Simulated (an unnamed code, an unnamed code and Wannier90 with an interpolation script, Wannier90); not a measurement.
# From a coarse GW mesh to bands everywhere: PbF2 (Aea2), part 2 of 3

Aim: the G0W0 bands of PbF2 (Aea2) along the symmetry lines, with the gap off the mesh.

unnamed code; LDA, Wannier functions and G0W0, plane waves, PAW. Known limits of the many-body steps: not at the basis limit; no spin-orbit coupling.

So far. Step 2 (LDA bands): The gap is indirect, with the least direct gap 0.14 eV higher.

### 4. Wannier functions by Wannier90 (F:2p Pb:6p) on 8×8×8

Localised functions give a small Hamiltonian that interpolates between mesh points at no cost.

This step: maximally localised Wannier functions from the overlaps of LDA states (plane waves, PAW).

Input file w.win:

```
num_iter = 1200
conv_tol = 1.0e-8
conv_window = 5
dis_num_iter = 4000
dis_conv_tol = 1.0e-8
dis_mix_ratio = 0.7
write_hr = true
use_ws_distance = false
num_print_cycles = 50
! dft wannier90 interface
! projections by site (counted from 0) and shell: 2 2P, 3 2P, 4 2P, 5 2P, 0 6P, 1 6P
! states of the run's bands (counted from 1): 1-36
num_bands = 36
num_wann  = 18
dis_win_min = 0.32
dis_win_max = 13.95
dis_froz_min = 0.32
dis_froz_max = 10.95
guiding_centres = true

begin unit_cell_cart
Ang
                 6.024056                      0.0                      0.0
                      0.0                  3.00205                 3.011285
                      0.0                 -3.00205                 3.011285
end unit_cell_cart

begin atoms_frac
Pb                       0.5                 0.977479                 0.977479
Pb                       0.0                 0.477479                 0.477479
F                   0.764773                 0.973608                 0.458666
F                   0.235227                 0.458666                 0.973608
F                   0.735227                 0.473608                 0.958666
F                   0.264773                 0.958666                 0.473608
end atoms_frac

mp_grid = 8 8 8

[... the mesh's points ...]
```

Started as:

```sh
$ OMP_NUM_THREADS=1 mpirun -n 8 wannier90.x w > wannier90.x.log
```

What it wrote:

```text
TEM
                                    ------

                              Lattice Vectors (Ang)
                    a_1     6.024056   0.000000   0.000000
                    a_2     0.000000   3.002050   3.011285
                    a_3     0.000000  -3.002050   3.011285

                   Unit Cell Volume:     108.91527  (Ang^3)

                        Reciprocal-Space Vectors (Ang^-1)
                    b_1     1.043016   0.000000  -0.000000
                    b_2    -0.000000   1.046482   1.043273
                    b_3     0.000000  -1.046482   1.043273

 *----------------------------------------------------------------------------*
 |   Site       Fractional Coordinate          Cartesian Coordinate (Ang)     |
 +----------------------------------------------------------------------------+
 | pb   1   0.50000   0.97748   0.97748   |    3.01203  -0.00000   5.88694    |
 | pb   2   0.00000   0.47748   0.47748   |    0.00000   0.00000   2.87565    |
 | f    1   0.76477   0.97361   0.45867   |    4.60704   1.54588   4.31299    |
 | f    2   0.23523   0.45867   0.97361   |    1.41702  -1.54588   4.31299    |
 | f    3   0.73523   0.47361   0.95867   |    4.42905  -1.45617   4.31299    |
 | f    4   0.26477   0.95867   0.47361   |    1.59501   1.45617   4.31299    |
 *----------------------------------------------------------------------------*
                                ------------
                                K-POINT GRID
                                ------------

             Grid size =  8 x  8 x  8      Total points =  512

 *---------------------------------- MAIN ------------------------------------*
 |  Number of Wannier Functions               :                18             |
 |  Number of Objective Wannier Functions     :                18             |
 |  Number of input Bloch states              :                36             |
 |  Output verbosity (1=low, 5=high)          :                 1             |
 |  Timing Level (1=low, 5=high)              :                 1             |
 |  Optimisation (0=memory, 3=speed)          :                 3             |
 |  Length Unit                               :               Ang             |
 |  Post-processing setup (write *.nnkp)      :                 F             |
 |  Using Gamma-only branch of algorithms     :                 F             |
 *----------------------------------------------------------------------------*
 *------------------------------- WANNIERISE ---------------------------------*
 |  Total number of iterations                :              1200             |
 |  Number of CG steps before reset           :                 5             |
 |  Trial step length for line search         :             2.000             |
 |  Convergence tolerence                     :         0.100E-07             |
 |  Convergence window                        :                 5             |
 |  Iterations between writing output         :                50             |
 |  Iterations between backing up to disk     :               100             |
 |  Write r^2_nm to file                      :                 F             |
 |  Write xyz WF centres to file              :                 F             |
 |  Write on-site energies <0n|H|0n> to file  :                 F             |
 |  Use guiding centre to control phases      :                 T             |
 |  Use phases for initial projections        :                 F             |
 |  Iterations before starting guiding centres:                 0             |
 |  Iterations between using guiding centres  :                 1             |
 *----------------------------------------------------------------------------*
 *------------------------------- DISENTANGLE --------------------------------*
 |  Using band disentanglement                :                 T             |
 |  Total number of iterations                :              4000             |
 |  Mixing ratio                              :             0.700             |
 |  Convergence tolerence                     :         1.000E-08             |
 |  Convergence window                        :                 3             |
 *----------------------------------------------------------------------------*
 *-------------------------------- PLOTTING ----------------------------------*
 |  Plotting Hamiltonian in WF basis          :                 T             |
 *----------------------------------------------------------------------------*

 *---------------------------------- K-MESH ----------------------------------*
 +----------------------------------------------------------------------------+
 |                    Distance to Nearest-Neighbour Shells                    |
 |                    ------------------------------------                    |
 |          Shell             Distance (Ang^-1)          Multiplicity         |
 |          -----             -----------------          ------------         |
 |             1                   0.130377                      2            |
 |             2                   0.184710                      4            |
 |             3                   0.226089                      8            |
 |             4                   0.260754                      2            |
[...]
Starting a new Wannier90 calculation ...

 Reading overlaps from w.mmn    : dft wannier90 interface

 Reading projections from w.amn : dft wannier90 interface

 *------------------------------- DISENTANGLE --------------------------------*
 +----------------------------------------------------------------------------+
 |                              Energy  Windows                               |
 |                              ---------------                               |
 |                   Outer:    0.32000  to   13.95000  (eV)                   |
 |                   Inner:    0.32000  to   10.95000  (eV)                   |
 +----------------------------------------------------------------------------+
   Number of target bands to extract:   18

                   Unitarised projection of Wannier functions
                   ------------------------------------------
   A_mn = <psi_m|g_n> --> S = A.A^+ --> U = S^-1/2.A
   In dis_project... done
   Using an inner window (linner = T)
   In dis_proj_froz... done

                   Extraction of optimally-connected subspace
                   ------------------------------------------
 +---------------------------------------------------------------------+<-- DIS
 |  Iter     Omega_I(i-1)      Omega_I(i)      Delta (frac.)           |<-- DIS
 +---------------------------------------------------------------------+<-- DIS
       1      26.34492811      26.33788602       2.674E-04              <-- DIS
       2      26.33653901      26.33531436       4.650E-05              <-- DIS
       3      26.33561100      26.33417207       5.464E-05              <-- DIS

             <<<      Delta < 1.000E-08  over  3 iterations     >>>
             <<< Disentanglement convergence criteria satisfied >>>

        Final Omega_I    26.33164507 (Ang^2)

 +----------------------------------------------------------------------------+

 Writing checkpoint file w.chk... done

 *------------------------------- WANNIERISE ---------------------------------*
 +--------------------------------------------------------------------+<-- CONV
 | Iter  Delta Spread     RMS Gradient      Spread (Ang^2)            |<-- CONV
 +--------------------------------------------------------------------+<-- CONV

 ------------------------------------------------------------------------------
 Initial State
  WF centre and spread    1  (  4.619177,  1.550550,  4.314123 )     0.94669909
  WF centre and spread    2  (  4.606263,  1.550601,  4.303802 )     0.94592958
  WF centre and spread    3  (  4.619281,  1.542903,  4.303626 )     0.94728868
  WF centre and spread    4  (  1.404879, -1.550550,  4.314123 )     0.94669909
  WF centre and spread    5  (  1.417793, -1.550601,  4.303802 )     0.94592958
  WF centre and spread    6  (  1.404775, -1.542903,  4.303626 )     0.94728868
  WF centre and spread    7  (  4.416907, -1.451500,  4.314123 )     0.94669909
  WF centre and spread    8  (  4.429821, -1.451449,  4.303802 )     0.94592958
  WF centre and spread    9  (  4.416803, -1.459147,  4.303626 )     0.94728868
  WF centre and spread   10  (  1.607149,  1.451500,  4.314123 )     0.94669909
[...]
Sum of centres and spreads ( 45.180420,  0.000000, 77.919035 )    28.29900499

      0     0.283E+02     0.0000000000       28.2990049934       0.60  <-- CONV
        O_D=      0.0202067 O_OD=      1.9471532 O_TOT=     28.2990050 <-- SPRD
 ------------------------------------------------------------------------------
 Cycle:      1
[...]
Sum of centres and spreads ( 45.180420,  0.000000, 77.918868 )    28.07323112

      1    -0.226E+00     0.2531727796       28.0732311207       0.63  <-- CONV
        O_D=      0.0185092 O_OD=      1.7230768 O_TOT=     28.0732311 <-- SPRD
 Delta: O_D= -0.1697466E-02 O_OD= -0.2240764E+00 O_TOT= -0.2257739E+00 <-- DLTA
 ------------------------------------------------------------------------------
 Cycle:     50
[...]
Sum of centres and spreads ( 45.180420,  0.000000, 77.918355 )    27.95540246

     50    -0.301E-07     0.0001672768       27.9554024588       1.69  <-- CONV
        O_D=      0.0159957 O_OD=      1.6077617 O_TOT=     27.9554025 <-- SPRD
 Delta: O_D= -0.1774022E-06 O_OD=  0.1472951E-06 O_TOT= -0.3010707E-07 <-- DLTA
 ------------------------------------------------------------------------------

             <<<     Delta < 1.000E-08  over  5 iterations     >>>
             <<< Wannierisation convergence criteria satisfied >>>

 Final State
[...]
WF centre and spread   14  (  3.012028, -0.000000,  5.863687 )     2.81159902
  WF centre and spread   15  (  3.012028,  0.000000,  5.863733 )     2.79968801
  WF centre and spread   16  (  0.000000, -0.000000,  2.890909 )     2.79110791
  WF centre and spread   17  ( -0.000000, -0.000000,  2.852402 )     2.81159902
  WF centre and spread   18  (  0.000000, -0.000000,  2.852448 )     2.79968801
  Sum of centres and spreads ( 45.180420,  0.000000, 77.918354 )    27.95540237

         Spreads (Ang^2)       Omega I      =    26.331645071
        ================       Omega D      =     0.015994708
                               Omega OD     =     1.607762594
    Final Spread (Ang^2)       Omega Total  =    27.955402372
 ------------------------------------------------------------------------------

 Writing checkpoint file w.chk... done

 *---------------------------------------------------------------------------*
 |                               PLOTTING                                    |
 *---------------------------------------------------------------------------*

 All done: wannier90 exiting
```

This step gave:

```
gauge-invariant spread     : 26.33 Å²
diagonal spread            : 0.01599 Å²
off-diagonal spread        : 1.608 Å²
total spread               : 27.96 Å²
disentanglement steps      : 46
r.m.s. interpolation error : 4.57e-4 eV
r.m.s. error near the gap  : 5.52e-4 eV
```

Near the gap the model misses directly solved bands by 0.6 meV r.m.s. and by 10 meV at most in the window tested. This tests the starting bands, not the corrections carried with them.

Wannier functions, by row:

```csv
function,x (Å),y (Å),z (Å),spread (Å²),nearest atom,distance (Å)
1,4.619,1.551,4.315,0.929,F3,0.013
2,4.604,1.551,4.304,0.928,F3,0.011
3,4.619,1.542,4.304,0.93,F3,0.016
4,1.405,-1.551,4.315,0.929,F4,0.013
5,1.42,-1.551,4.304,0.928,F4,0.011
6,1.405,-1.542,4.304,0.93,F4,0.016
7,4.417,-1.451,4.315,0.929,F5,0.013
8,4.432,-1.451,4.304,0.928,F5,0.011
9,4.417,-1.46,4.304,0.93,F5,0.016
10,1.607,1.451,4.315,0.929,F6,0.013
11,1.592,1.451,4.304,0.928,F6,0.011
12,1.607,1.46,4.304,0.93,F6,0.016
13,3.012,0,5.902,2.791,Pb1,0.015
14,3.012,0,5.864,2.812,Pb1,0.023
15,3.012,0,5.864,2.8,Pb1,0.023
16,0,0,2.891,2.791,Pb2,0.015
17,0,0,2.852,2.812,Pb2,0.023
18,0,0,2.852,2.8,Pb2,0.023
```

Frozen up to 7.04 eV; above it the model need not follow the bands. Electronic bands along the path, in eV, zero at the valence-band top:

```csv
point,band 25,band 26,band 27,band 28,band 29,band 30,band 31,band 32
Γ,-1.38,-1.35,-1.30,-0.17,4.24,6.51,6.57,6.57
halfway,-1.42,-1.29,-0.88,-0.02,4.89,5.78,5.82,7.11
Y,-1.34,-1.33,-0.14,-0.13,4.24,4.25,7.46,7.56
halfway,-1.34,-1.33,-0.14,-0.13,4.24,4.25,7.46,7.56
C0,-1.34,-1.33,-0.14,-0.13,4.24,4.25,7.46,7.56
jump to Σ0,-1.34,-1.33,-0.14,-0.13,4.24,4.25,7.46,7.56
halfway,-1.41,-1.30,-0.88,-0.01,4.88,5.79,5.83,7.01
Γ,-1.38,-1.35,-1.30,-0.17,4.24,6.51,6.57,6.57
halfway,-1.47,-1.39,-1.35,-0.38,4.35,5.80,6.75,6.75
Z,-1.45,-1.45,-0.89,-0.89,4.86,4.86,7.13,7.13
halfway,-1.44,-1.44,-0.22,-0.22,5.27,5.27,6.49,6.49
A0,-1.29,-1.29,0.00,0.00,5.81,5.81,5.82,5.82
jump to E0,-1.29,-1.29,0.00,0.00,5.81,5.81,5.82,5.82
halfway,-1.29,-1.29,0.00,0.00,5.81,5.81,5.82,5.82
T,-1.29,-1.29,0.00,0.00,5.81,5.81,5.82,5.82
halfway,-1.31,-1.31,-0.07,-0.06,4.72,4.72,6.98,6.99
Y,-1.34,-1.33,-0.14,-0.13,4.24,4.25,7.46,7.56
jump to Γ,-1.38,-1.35,-1.30,-0.17,4.24,6.51,6.57,6.57
halfway,-1.50,-1.36,-1.03,-0.05,5.05,5.60,6.39,6.79
S,-1.43,-1.43,-0.22,-0.22,5.27,5.27,6.49,6.49
halfway,-1.65,-1.65,-0.11,-0.11,5.01,5.01,6.95,6.95
R,-1.90,-1.90,-0.02,-0.02,4.83,4.83,7.29,7.29
halfway,-1.73,-1.61,-0.40,-0.33,4.92,5.06,6.93,7.04
Z,-1.45,-1.45,-0.89,-0.89,4.86,4.86,7.13,7.13
halfway,-1.42,-1.42,-0.22,-0.22,5.28,5.28,6.48,6.48
T,-1.29,-1.29,0.00,0.00,5.81,5.81,5.82,5.82
```

The same for Kohn-Sham, solved directly:

```csv
point,band 25,band 26,band 27,band 28,band 29,band 30,band 31,band 32
Γ,-1.38,-1.35,-1.30,-0.17,4.24,6.51,6.57,6.57
Y,-1.34,-1.33,-0.14,-0.13,4.24,4.25,7.46,7.55
C0,-1.34,-1.33,-0.14,-0.13,4.24,4.25,7.46,7.55
Σ0,-1.34,-1.33,-0.14,-0.13,4.24,4.25,7.46,7.55
Γ,-1.38,-1.35,-1.30,-0.17,4.24,6.51,6.57,6.57
Z,-1.45,-1.45,-0.89,-0.89,4.86,4.86,7.13,7.13
A0,-1.29,-1.29,0.00,0.00,5.81,5.81,5.82,5.82
E0,-1.29,-1.29,0.00,0.00,5.81,5.81,5.82,5.82
T,-1.29,-1.29,0.00,0.00,5.81,5.81,5.82,5.82
Y,-1.34,-1.33,-0.14,-0.13,4.24,4.25,7.46,7.55
Γ,-1.38,-1.35,-1.30,-0.17,4.24,6.51,6.57,6.57
S,-1.43,-1.43,-0.22,-0.22,5.27,5.27,6.49,6.49
R,-1.90,-1.90,-0.02,-0.02,4.83,4.83,7.29,7.29
Z,-1.45,-1.45,-0.89,-0.89,4.86,4.86,7.13,7.13
```

[end of part 2 of 3]

[Paths, hosts, dates, memory and timing lines, banners, echoed tables and standing remarks are left out of the program output.]

[Logs are printed without paths, hosts, clocks, repeated set-up lines and the standing remarks that a program may print on its own settings, such as how far it seeks lower states.]

[Runs of the session that timed out or met a known fault of the program may be left out.]

[Hosts, paths, dates, database ids (printed as entryN), source tags and the programs' standing remarks are cut or masked in the printed files.]
